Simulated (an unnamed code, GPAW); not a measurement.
InGaSeS sheet (P3m1):

```
In Se Ga S
1.0
     3.86805    0.00000    0.00000
    -1.93403    3.34983    0.00000
     0.00000    0.00000   20.71316
In Se Ga S
1 1 1 1
Direct
  0.66667 0.33333 0.56292
  0.00000 0.00000 0.37900
  0.66667 0.33333 0.43485
  0.00000 0.00000 0.62100
```

Q: How large are the leading components of χ(2) far below the gap, by density functional theory with PBE, without spin-orbit coupling?

A: By program:

```
component  GPAW, PBE, without local fields, mesh 18×18×1 (nm·pm/V)
      xxy                                                     79.0
      xxz                                                     10.2
      zxx                                                     25.4
      zzz                                                     20.0
```

Sizes are given without sign. The space group P3m1 has no centre of inversion. Far below the gap xxz and zxx should agree (Kleinman symmetry); where they don't, the sum isn't converged. A semilocal gap that is too small makes χ(2) too large.

Note: cells built here by substitution need not match a known phase.

Wall times in the study that this comes from, which may hold more runs than are used here (PBE, InGaSeS, 4 atoms), all on 1 thread of Arm Neoverse V2, shared host:

| program | run | k-mesh | cutoff | wall time |
| --- | --- | --- | --- | --- |
| unnamed code | cell relaxation | 7×7×1 | 420 eV | 47 s |

Each time is that of one step. Some steps read the files of earlier runs, which need not all be listed here.

[Logs are printed without paths, hosts, clocks, repeated set-up lines and the standing remarks that a program may print on its own settings, such as how far it seeks lower states.]
